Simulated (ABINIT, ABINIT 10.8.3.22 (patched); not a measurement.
# SiC (Moissanite): one start, several treatments of the self-energy

How much does the gap of SiC (Moissanite) depend on the approximation to the self-energy?

Calculated with ABINIT 10.8.3.22 (patched build); LDA and many-body steps on it, plane waves.

**What was measured.**

- Gap 3.33 eV: band gap at cryogenic temperature; bulk crystal (literature value) (quoted in “Silicon carbide diodes for neutron detection”, 2020, arxiv:2009.14696).

**1. Set-up**

The structure is hexagonal, space group P6_3mc (No. 186). Conventional cell: a = 3.076 Å, b = 3.076 Å, c = 5.048 Å, α = 90.00°, β = 90.00°, γ = 120.00°. Nearest to Si lie 4 C at 1.87 to 1.94 Å. C has 4 Si at 1.87 to 1.94 Å nearest. Farther neighbours are not listed.

Structure file:

```cif
data_structure
_symmetry_space_group_name_H-M 'P 1'
_symmetry_Int_Tables_number 1
_cell_length_a 3.0760
_cell_length_b 3.0760
_cell_length_c 5.0480
_cell_angle_alpha 90.000
_cell_angle_beta 90.000
_cell_angle_gamma 120.000
_cell_volume 41.36
loop_
_atom_site_label
_atom_site_type_symbol
_atom_site_fract_x
_atom_site_fract_y
_atom_site_fract_z
_atom_site_occupancy
Si1 Si 0.33333 0.66667 0.00000 1
Si2 Si 0.66667 0.33333 0.50000 1
C3 C 0.33333 0.66667 0.38500 1
C4 C 0.66667 0.33333 0.88500 1
```

The cell and positions come from the Crystallography Open Database and are kept as given unless a step says otherwise.

**2. Empty states on the mesh, 3×3×2 mesh, 71 bands**

This step: ABINIT 10.8.3.22 (patched build); DFT, LDA, plane waves, norm-conserving pseudopotentials.

The sums over transitions need many empty states on a uniform mesh; this step solves for them.

Contents of run.abi:

```
acell 3*1.0 Angstrom
rprim 
  3.075999999976 0.000000000005 0.000000000000
  -1.537999999993 2.663894142018 0.000000000000
  0.000000000000 0.000000000000 5.048000000000
ntypat 2
znucl 14 6
natom 4
typat 1 1 2 2
xred 
  0.333333333333 0.666666666667 0.000000000000
  0.666666666667 0.333333333333 0.500000000000
  0.333333333333 0.666666666667 0.385000000000
  0.666666666667 0.333333333333 0.885000000000
pp_dirpath "pseudos"
pseudos "Si.upf, C.upf"
ecut 37
ngkpt 3 3 2
nshiftk 1
shiftk 0 0 0
kptopt 1
chksymbreak 0
iscf -2
irdden 1
istwfk *1
nband 71
nbdbuf 6
tolwfr 1e-09
nstep 60
prtvol 0
indata_prefix "in"
outdata_prefix "out"
tmpdata_prefix "tmp"
```

Run with:

```sh
> abinit run.abi > log
```

Numbers of over 12 decimals in the logs are rounded to 6 here.

The program printed:

```text
.Version 10.8.3.22 of ABINIT. v10.8.2 released Aug 2026.

 Symmetries : space group P6_3 m c (#186); Bravais hP (primitive hexag.)
[... echo of the input left out ...]
== DATASET  1 ==================================================================
-   mpi_nproc: 1, omp_nthreads: -1 (-1 if OMP is not activated)

--- !DatasetInfo
iteration_state: {dtset: 1, }
dimensions: {natom: 4, nkpt: 6, mband: 71, nsppol: 1, nspinor: 1, nspden: 1, mpw: 3018, }
cutoff_energies: {ecut:  37.0, pawecutdg:  -1.0, }
[...]
2.07001    2.10979    2.13670    2.24607    2.24607    2.25293    2.25293    2.28659
   2.30441    2.30441    2.39945    2.40165    2.43098    2.43098    2.47731    2.47731
   2.47789    2.50222    2.50504    2.50504    2.58274    2.58285    2.58788
 prteigrs : prtvol=0 or 1, do not print more k-points.

== END DATASET(S) ==============================================================
================================================================================

 -outvars: echo values of variables after computation  --------
            nband          71
             nkpt           6
          spgroup         186
 [... the other variables as echoed above ...]

 Calculation completed.
```

Elapsed: 20 s, on 1 MPI rank of Arm Neoverse V2, shared host; peak memory 0.08 GiB.

Numbers from this step:

| Quantity | Value |
| --- | --- |
| gap | 2.222 eV |
| k of the valence top | 0, 0, 0 |
| k of the conduction bottom | 0.3333, 0.3333, 0 |
| least direct gap | 4.311 eV |
| k points computed | 6 |
| lowest point of the top converged band, above the valence top | 58.2963 eV |

On this mesh the gap is 2.222 eV.

The density comes from a self-consistent run that is not shown.

**3. Screening, 3×3×2 mesh, 65 bands, screening to 152.4 eV**

The RPA dielectric matrix is built and inverted for each q.

This step: RPA screening on LDA, plane waves, norm-conserving pseudopotentials.

Edit run.abi of step 2 so:

```diff
@@ -22,10 +22,11 @@
 chksymbreak 0
-iscf -2
-irdden 1
 istwfk *1
-nband 71
-nbdbuf 6
-tolwfr 1e-09
-nstep 60
-prtvol 0
+occopt 1
+irdwfk 1
+optdriver 3
+nband 65
+ecuteps 5.6
+inclvkb 2
+awtr 1
+symchi 1
 indata_prefix "in"
```

Run with:

```sh
> abinit run.abi > log
```

The program printed:

```text
.Version 10.8.3.22 of ABINIT. v10.8.2 released Aug 2026.

 Symmetries : space group P6_3 m c (#186); Bravais hP (primitive hexag.)
[... echo of the input left out ...]
== DATASET  1 ==================================================================
-   mpi_nproc: 1, omp_nthreads: -1 (-1 if OMP is not activated)

--- !DatasetInfo
iteration_state: {dtset: 1, }
dimensions: {natom: 4, nkpt: 6, mband: 65, nsppol: 1, nspinor: 1, nspden: 1, mpw: 3018, }
cutoff_energies: {ecut:  37.0, pawecutdg:  -1.0, }
electrons: {nelect:   1.60000000E+01, charge:   0.00000000E+00, occopt:   1.00000000E+00, tsmear:   1.00000000E-02, }

 SCREENING: Calculation of the susceptibility and dielectric matrices

 Based on a program developped by R.W. Godby, V. Olevano, G. Onida, and L. Reining.
 Incorporated in ABINIT by V. Olevano, G.-M. Rignanese, and M. Torrent.
.Using double precision arithmetic ; gwpc =  8

[... cell and pseudopotentials left out ...]
--------------------------------------------------------------------------------

 ==== K-mesh for the wavefunctions ====
 Number of points in the irreducible wedge :     6
[... list of points left out ...]
 Together with 12 symmetry operations and time-reversal symmetry
 yields    18 points in the full Brillouin Zone.

 ==== Q-mesh for the screening function ====
 Number of points in the irreducible wedge :     6
[... list of points left out ...]
 Together with 12 symmetry operations and time-reversal symmetry
 yields    18 points in the full Brillouin Zone.

 setmesh: FFT mesh size selected  =    20x   20x   40
          total number of points  =        16000

 vcoul_init : cutoff-mode = AUXILIARY_FUNCTION
 q-points for optical limit:   1
     1)      0.000010    0.000020    0.000030

- screening: taking advantage of time-reversal symmetry
- Maximum band index for partially occupied states nbvw = 8
- Remaining bands to be divided among processors   nbcw = 57
- Number of bands treated by each node ~57

 Number of electrons calculated from density =   16.0000; Expected =   16.0000
 average of density, n =  0.057319
 r_s =    1.6089
 omega_plasma =   23.0944 [eV]

 calculating chi0 at frequencies [eV] :
  1    0.000000E+00    0.000000E+00
  2    0.000000E+00    2.309436E+01

--------------------------------------------------------------------------------
  q-point number  1        q = ( 0.000000, 0.000000, 0.000000) [r.l.u.]
--------------------------------------------------------------------------------
[... chi0 elements left out ...]
 For q-point:  0.000010 0.000020 0.000030
  dielectric constant =   8.8023
  dielectric constant without local fields =   9.6360

  Average fulfillment of the sum rule on Im[epsilon] for q-point    1 :     72.98  [%]
[... wings left out ...]
  q-point number  2        q = ( 0.333333, 0.000000, 0.000000) [r.l.u.]
--------------------------------------------------------------------------------
[... chi0 elements left out ...]
  Average fulfillment of the sum rule on Im[epsilon] for q-point    2 :     79.06  [%]

 [... 4 further q-points ...]
```

It took 9.1 s on 1 MPI rank; peak memory 0.18 GiB.

This step gave:

| Property | Result |
| --- | --- |
| ε∞ with local fields, on this mesh, along the program's q direction | 8.802 |
| the same without local fields | 9.636 |
| plasma frequency | 23.09 eV |
| plane waves in the screening matrix | 161 |

Local fields lower ε∞ by 9 %. On a Γ-centred mesh this coarse the value itself is usually too large, while a short band sum pulls it down.

**4. G0W0, Godby-Needs plasmon pole**

The self-energy is evaluated for the states that the input lists, and the levels follow from it, in one-shot runs by the linearised quasiparticle equation.

This step: G0W0 on LDA, plane waves, norm-conserving pseudopotentials.

Edit run.abi of step 3 so:

```diff
@@ -25,8 +25,19 @@
 irdwfk 1
-optdriver 3
+optdriver 4
 nband 65
+gwcalctyp 0
+ecutsigx 37
+symsigma 1
+nkptgw 3
+kptgw 
+  0.0000000000 0.0000000000 0.0000000000
+  0.3333333333 0.3333333333 0.0000000000
+  0.3333333333 0.0000000000 0.0000000000
+bdgw 
+  6 10
+  7 10
+  7 10
 ecuteps 5.6
-inclvkb 2
-awtr 1
-symchi 1
+irdscr 1
+ppmodel 1
 indata_prefix "in"
```

Run with:

```sh
> abinit run.abi > log
```

The program printed:

```text
.Version 10.8.3.22 of ABINIT. v10.8.2 released Aug 2026.

 Symmetries : space group P6_3 m c (#186); Bravais hP (primitive hexag.)
[... echo of the input left out ...]
== DATASET  1 ==================================================================
-   mpi_nproc: 1, omp_nthreads: -1 (-1 if OMP is not activated)

--- !DatasetInfo
iteration_state: {dtset: 1, }
dimensions: {natom: 4, nkpt: 6, mband: 65, nsppol: 1, nspinor: 1, nspden: 1, mpw: 3018, }
cutoff_energies: {ecut:  37.0, pawecutdg:  -1.0, }
electrons: {nelect:   1.60000000E+01, charge:   0.00000000E+00, occopt:   1.00000000E+00, tsmear:   1.00000000E-02, }

 SIGMA: Calculation of the GW corrections

 Based on a program developped by R.W. Godby, V. Olevano, G. Onida, and L. Reining.
 Incorporated in ABINIT by V. Olevano, G.-M. Rignanese, and M. Torrent.
.Using double precision arithmetic ; gwpc =  8

[... cell and pseudopotentials left out ...]
--------------------------------------------------------------------------------

 ==== K-mesh for the wavefunctions ====
 Number of points in the irreducible wedge :     6
[... list of points left out ...]
 Together with 12 symmetry operations and time-reversal symmetry
 yields    18 points in the full Brillouin Zone.

 ==== Q-mesh for screening function ====
 Number of points in the irreducible wedge :     6
[... list of points left out ...]
 Together with 12 symmetry operations and time-reversal symmetry
 yields    18 points in the full Brillouin Zone.

 vcoul_init : cutoff-mode = AUXILIARY_FUNCTION
 q-points for optical limit:   1
     1)      0.000010    0.000020    0.000030
 setmesh: FFT mesh size selected  =    27x   27x   54
          total number of points  =        39366

 Number of electrons calculated from density =   16.0000; Expected =   16.0000
 average of density, n =  0.057319
 r_s =    1.6089
 omega_plasma =   23.0944 [eV]

 === KS Band Gaps ===
  >>>> For spin  1
   Minimum direct gap =   4.3111 [eV], located at k-point      :   0.3333  0.0000  0.0000
   Fundamental gap    =   2.2220 [eV], Top of valence bands at :   0.0000  0.0000  0.0000
                                       Bottom of conduction at :   0.3333  0.3333  0.0000
 SIGMA fundamental parameters:
 PLASMON POLE MODEL  1
 number of plane-waves for SigmaX                 2997
 number of plane-waves for SigmaC and W            161
 number of plane-waves for wavefunctions          2997
 number of bands                                    65
 number of independent spin polarizations            1
 number of spinorial components                      1
 number of k-points in IBZ                           6
 number of q-points in IBZ                           6
 number of symmetry operations                      12
 number of k-points in BZ                           18
 number of q-points in BZ                           18
 number of frequencies for dSigma/dE                 9
 frequency step for dSigma/dE [eV]                0.25
 number of omega for Sigma on real axis              0
 max omega for Sigma on real axis  [eV]           0.00
 zcut for avoiding poles [eV]                     0.10

 EPSILON^-1 parameters (SCR file):
 dimension of the eps^-1 matrix on file            161
 dimension of the eps^-1 matrix used               161
 number of plane-waves for wavefunctions          2997
 number of bands                                    65
 number of q-points in IBZ                           6
 number of frequencies                               2
 number of real frequencies                          1
 number of imag frequencies                          1

 matrix elements of self-energy operator (all in [eV])

 Perturbative Calculation

--- !SelfEnergy_ee
iteration_state: {dtset: 1, }
kpoint     : [   0.000,    0.000,    0.000, ]
spin       : 1
KS_gap     :    4.582
QP_gap     :    5.360
Delta_QP_KS:    0.777
data: !SigmaeeData |
     Band     E0 <VxcDFT>   SigX SigC(E0)      Z dSigC/dE  Sig(E)    E-E0       E
        6   7.133 -14.990 -17.767   2.697   0.796  -0.256 -15.054  -0.064   7.068
        7   7.133 -14.990 -17.767   2.697   0.796  -0.256 -15.054  -0.064   7.068
        8   7.406 -14.790 -16.951   2.215   0.799  -0.252 -14.747   0.043   7.449
        9  11.988 -12.231  -6.614  -4.599   0.807  -0.239 -11.410   0.821  12.809
       10  13.440 -12.726  -6.990  -4.781   0.798  -0.253 -11.964   0.762  14.202

--- !SelfEnergy_ee
iteration_state: {dtset: 1, }
kpoint     : [   0.333,    0.333,    0.000, ]
spin       : 1
KS_gap     :    6.273
QP_gap     :    7.290
Delta_QP_KS:    1.017
data: !SigmaeeData |
     Band     E0 <VxcDFT>   SigX SigC(E0)      Z dSigC/dE  Sig(E)    E-E0       E
        7   3.355 -12.968 -16.502   3.072   0.788  -0.269 -13.332  -0.365   2.990
[...]
--- !SelfEnergy_ee
iteration_state: {dtset: 1, }
kpoint     : [   0.333,    0.000,    0.000, ]
spin       : 1
KS_gap     :    4.311
QP_gap     :    5.242
Delta_QP_KS:    0.931
data: !SigmaeeData |
     Band     E0 <VxcDFT>   SigX SigC(E0)      Z dSigC/dE  Sig(E)    E-E0       E
[...]
8   6.203 -14.579 -17.688   2.857   0.794  -0.259 -14.779  -0.200   6.002
        9  10.514 -10.835  -5.676  -4.269   0.821  -0.218 -10.105   0.730  11.244
       10  12.172 -11.492  -6.132  -4.323   0.814  -0.229 -10.648   0.844  13.017

== END DATASET(S) ==============================================================
================================================================================

 -outvars: echo values of variables after computation  --------
           etotal      0.0000000000E+00
            nband          65
             nkpt           6
          spgroup         186
 [... the other variables as echoed above ...]

 Calculation completed.
```

Run time: 9.4 s. Hardware: 1 MPI rank; peak memory 0.18 GiB.

This step gave:

| Property | Result |
| --- | --- |
| G0W0 gap on the points computed | 2.832 eV |
| starting gap on the mesh | 2.222 eV |
| k of the valence top | 0, 0, 0 |
| k of the conduction bottom | 0.3333, 0.3333, 0 |
| Z at the valence top | 0.799 |
| Z at the conduction bottom | 0.828 |
| least direct G0W0 gap on the computed points | 5.242 eV |

The gap on the mesh goes from 2.22 eV to 2.83 eV, a correction of +0.61 eV.

**5. G0W0, Hybertsen-Louie plasmon pole**

Edit run.abi of step 4 so:

```diff
@@ -41,3 +41,3 @@
 irdscr 1
-ppmodel 1
+ppmodel 2
 indata_prefix "in"
```

Run with:

```sh
> abinit run.abi > log
```

The program printed:

```text
.Version 10.8.3.22 of ABINIT. v10.8.2 released Aug 2026.

 Symmetries : space group P6_3 m c (#186); Bravais hP (primitive hexag.)
[... echo of the input left out ...]
== DATASET  1 ==================================================================
-   mpi_nproc: 1, omp_nthreads: -1 (-1 if OMP is not activated)

--- !DatasetInfo
iteration_state: {dtset: 1, }
dimensions: {natom: 4, nkpt: 6, mband: 65, nsppol: 1, nspinor: 1, nspden: 1, mpw: 3018, }
cutoff_energies: {ecut:  37.0, pawecutdg:  -1.0, }
electrons: {nelect:   1.60000000E+01, charge:   0.00000000E+00, occopt:   1.00000000E+00, tsmear:   1.00000000E-02, }

 SIGMA: Calculation of the GW corrections

 Based on a program developped by R.W. Godby, V. Olevano, G. Onida, and L. Reining.
 Incorporated in ABINIT by V. Olevano, G.-M. Rignanese, and M. Torrent.
.Using double precision arithmetic ; gwpc =  8

[... cell and pseudopotentials left out ...]
--------------------------------------------------------------------------------

 ==== K-mesh for the wavefunctions ====
 Number of points in the irreducible wedge :     6
[... list of points left out ...]
 Together with 12 symmetry operations and time-reversal symmetry
 yields    18 points in the full Brillouin Zone.

 ==== Q-mesh for screening function ====
 Number of points in the irreducible wedge :     6
[... list of points left out ...]
 Together with 12 symmetry operations and time-reversal symmetry
 yields    18 points in the full Brillouin Zone.

 vcoul_init : cutoff-mode = AUXILIARY_FUNCTION
 q-points for optical limit:   1
     1)      0.000010    0.000020    0.000030
 setmesh: FFT mesh size selected  =    27x   27x   54
          total number of points  =        39366

 Number of electrons calculated from density =   16.0000; Expected =   16.0000
[...]
number of plane-waves for wavefunctions          2997
 number of bands                                    65
 number of q-points in IBZ                           6
 number of frequencies                               2
 number of real frequencies                          1
 number of imag frequencies                          1

 matrix elements of self-energy operator (all in [eV])

 Perturbative Calculation

--- !SelfEnergy_ee
iteration_state: {dtset: 1, }
kpoint     : [   0.000,    0.000,    0.000, ]
spin       : 1
KS_gap     :    4.582
QP_gap     :    5.366
Delta_QP_KS:    0.784
data: !SigmaeeData |
     Band     E0 <VxcDFT>   SigX SigC(E0)      Z dSigC/dE  Sig(E)    E-E0       E
        6   7.133 -14.990 -17.767   2.496   0.819  -0.221 -15.220  -0.230   6.902
        7   7.133 -14.990 -17.767   2.496   0.819  -0.221 -15.220  -0.230   6.902
        8   7.406 -14.790 -16.951   2.045   0.821  -0.219 -14.885  -0.095   7.311
[...]
--- !SelfEnergy_ee
iteration_state: {dtset: 1, }
kpoint     : [   0.333,    0.333,    0.000, ]
spin       : 1
KS_gap     :    6.273
QP_gap     :    7.364
Delta_QP_KS:    1.091
data: !SigmaeeData |
     Band     E0 <VxcDFT>   SigX SigC(E0)      Z dSigC/dE  Sig(E)    E-E0       E
[...]
--- !SelfEnergy_ee
iteration_state: {dtset: 1, }
kpoint     : [   0.333,    0.000,    0.000, ]
spin       : 1
KS_gap     :    4.311
QP_gap     :    5.279
Delta_QP_KS:    0.968
data: !SigmaeeData |
     Band     E0 <VxcDFT>   SigX SigC(E0)      Z dSigC/dE  Sig(E)    E-E0       E
[...]
9  10.514 -10.835  -5.676  -4.457   0.837  -0.195 -10.247   0.588  11.101
       10  12.172 -11.492  -6.132  -4.463   0.833  -0.200 -10.744   0.748  12.920

== END DATASET(S) ==============================================================
================================================================================

 -outvars: echo values of variables after computation  --------
           etotal      0.0000000000E+00
            nband          65
             nkpt           6
          spgroup         186
 [... the other variables as echoed above ...]

 Calculation completed.
```

Elapsed: 9 s, on 1 MPI rank; peak memory 0.18 GiB.

This step gave:

```yaml
g0w0_gap_on_the_points_computed: 2.821 eV
starting_gap_on_the_mesh: 2.222 eV
k_of_the_valence_top: 0, 0, 0
k_of_the_conduction_bottom: 0.3333, 0.3333, 0
z_at_the_valence_top: 0.821
z_at_the_conduction_bottom: 0.843
least_direct_g0w0_gap_on_the_computed_points: 5.279 eV
```

Against G0W0 in ABINIT (3×3×2 mesh, 65 bands, screening to 152.4 eV, Godby-Needs plasmon pole), the gap moves by −0.011 eV.

**6. G0W0, von der Linden-Horsch plasmon pole**

Edit run.abi of step 5 so:

```diff
@@ -41,3 +41,3 @@
 irdscr 1
-ppmodel 2
+ppmodel 3
 indata_prefix "in"
```

Run with:

```sh
> abinit run.abi > log
```

The program printed:

```text
.Version 10.8.3.22 of ABINIT. v10.8.2 released Aug 2026.

 Symmetries : space group P6_3 m c (#186); Bravais hP (primitive hexag.)
[... echo of the input left out ...]
== DATASET  1 ==================================================================
-   mpi_nproc: 1, omp_nthreads: -1 (-1 if OMP is not activated)

--- !DatasetInfo
iteration_state: {dtset: 1, }
dimensions: {natom: 4, nkpt: 6, mband: 65, nsppol: 1, nspinor: 1, nspden: 1, mpw: 3018, }
cutoff_energies: {ecut:  37.0, pawecutdg:  -1.0, }
[...]
Band     E0 <VxcDFT>   SigX SigC(E0)      Z dSigC/dE  Sig(E)    E-E0       E
[...]
9  10.514 -10.835  -5.676  -4.558   0.843  -0.186 -10.328   0.507  11.021
       10  12.172 -11.492  -6.132  -4.556   0.838  -0.193 -10.818   0.674  12.847

== END DATASET(S) ==============================================================
================================================================================

 -outvars: echo values of variables after computation  --------
           etotal      0.0000000000E+00
            nband          65
             nkpt           6
          spgroup         186
 [... the other variables as echoed above ...]

 Calculation completed.
```

The job ended after 4.5 s (1 MPI rank; peak memory 0.18 GiB).

This step gave:

```yaml
g0w0_gap_on_the_points_computed: 2.770 eV
starting_gap_on_the_mesh: 2.222 eV
k_of_the_valence_top: 0, 0, 0
k_of_the_conduction_bottom: 0.3333, 0.3333, 0
least_direct_g0w0_gap_on_the_computed_points: 5.226 eV
```

Against G0W0 in ABINIT (3×3×2 mesh, 65 bands, screening to 152.4 eV, Godby-Needs plasmon pole), the gap moves by −0.062 eV.

(Continued in part 2 of 3.)

[Paths, hosts, dates, memory and timing lines, banners, echoed tables and standing remarks are left out of the program output.]

[Logs are printed without paths, hosts, clocks, repeated set-up lines and the standing remarks that a program may print on its own settings, such as how far it seeks lower states.]

[Runs of the session that timed out or met a known fault of the program may be left out.]

[Hosts, paths, dates, database ids (printed as entryN), source tags and the programs' standing remarks are cut or masked in the printed files.]

[G0W0 gaps are taken among the corrected bands and points alone; a level outside them can change the order at an edge.]

[Where the unnamed code stands beside ABINIT at settings called matched, ABINIT's density can come from a denser mesh and the files from another edition; pairs whose starting gaps differed by over 0.03 eV were left out, so agreement reads better than it is.]
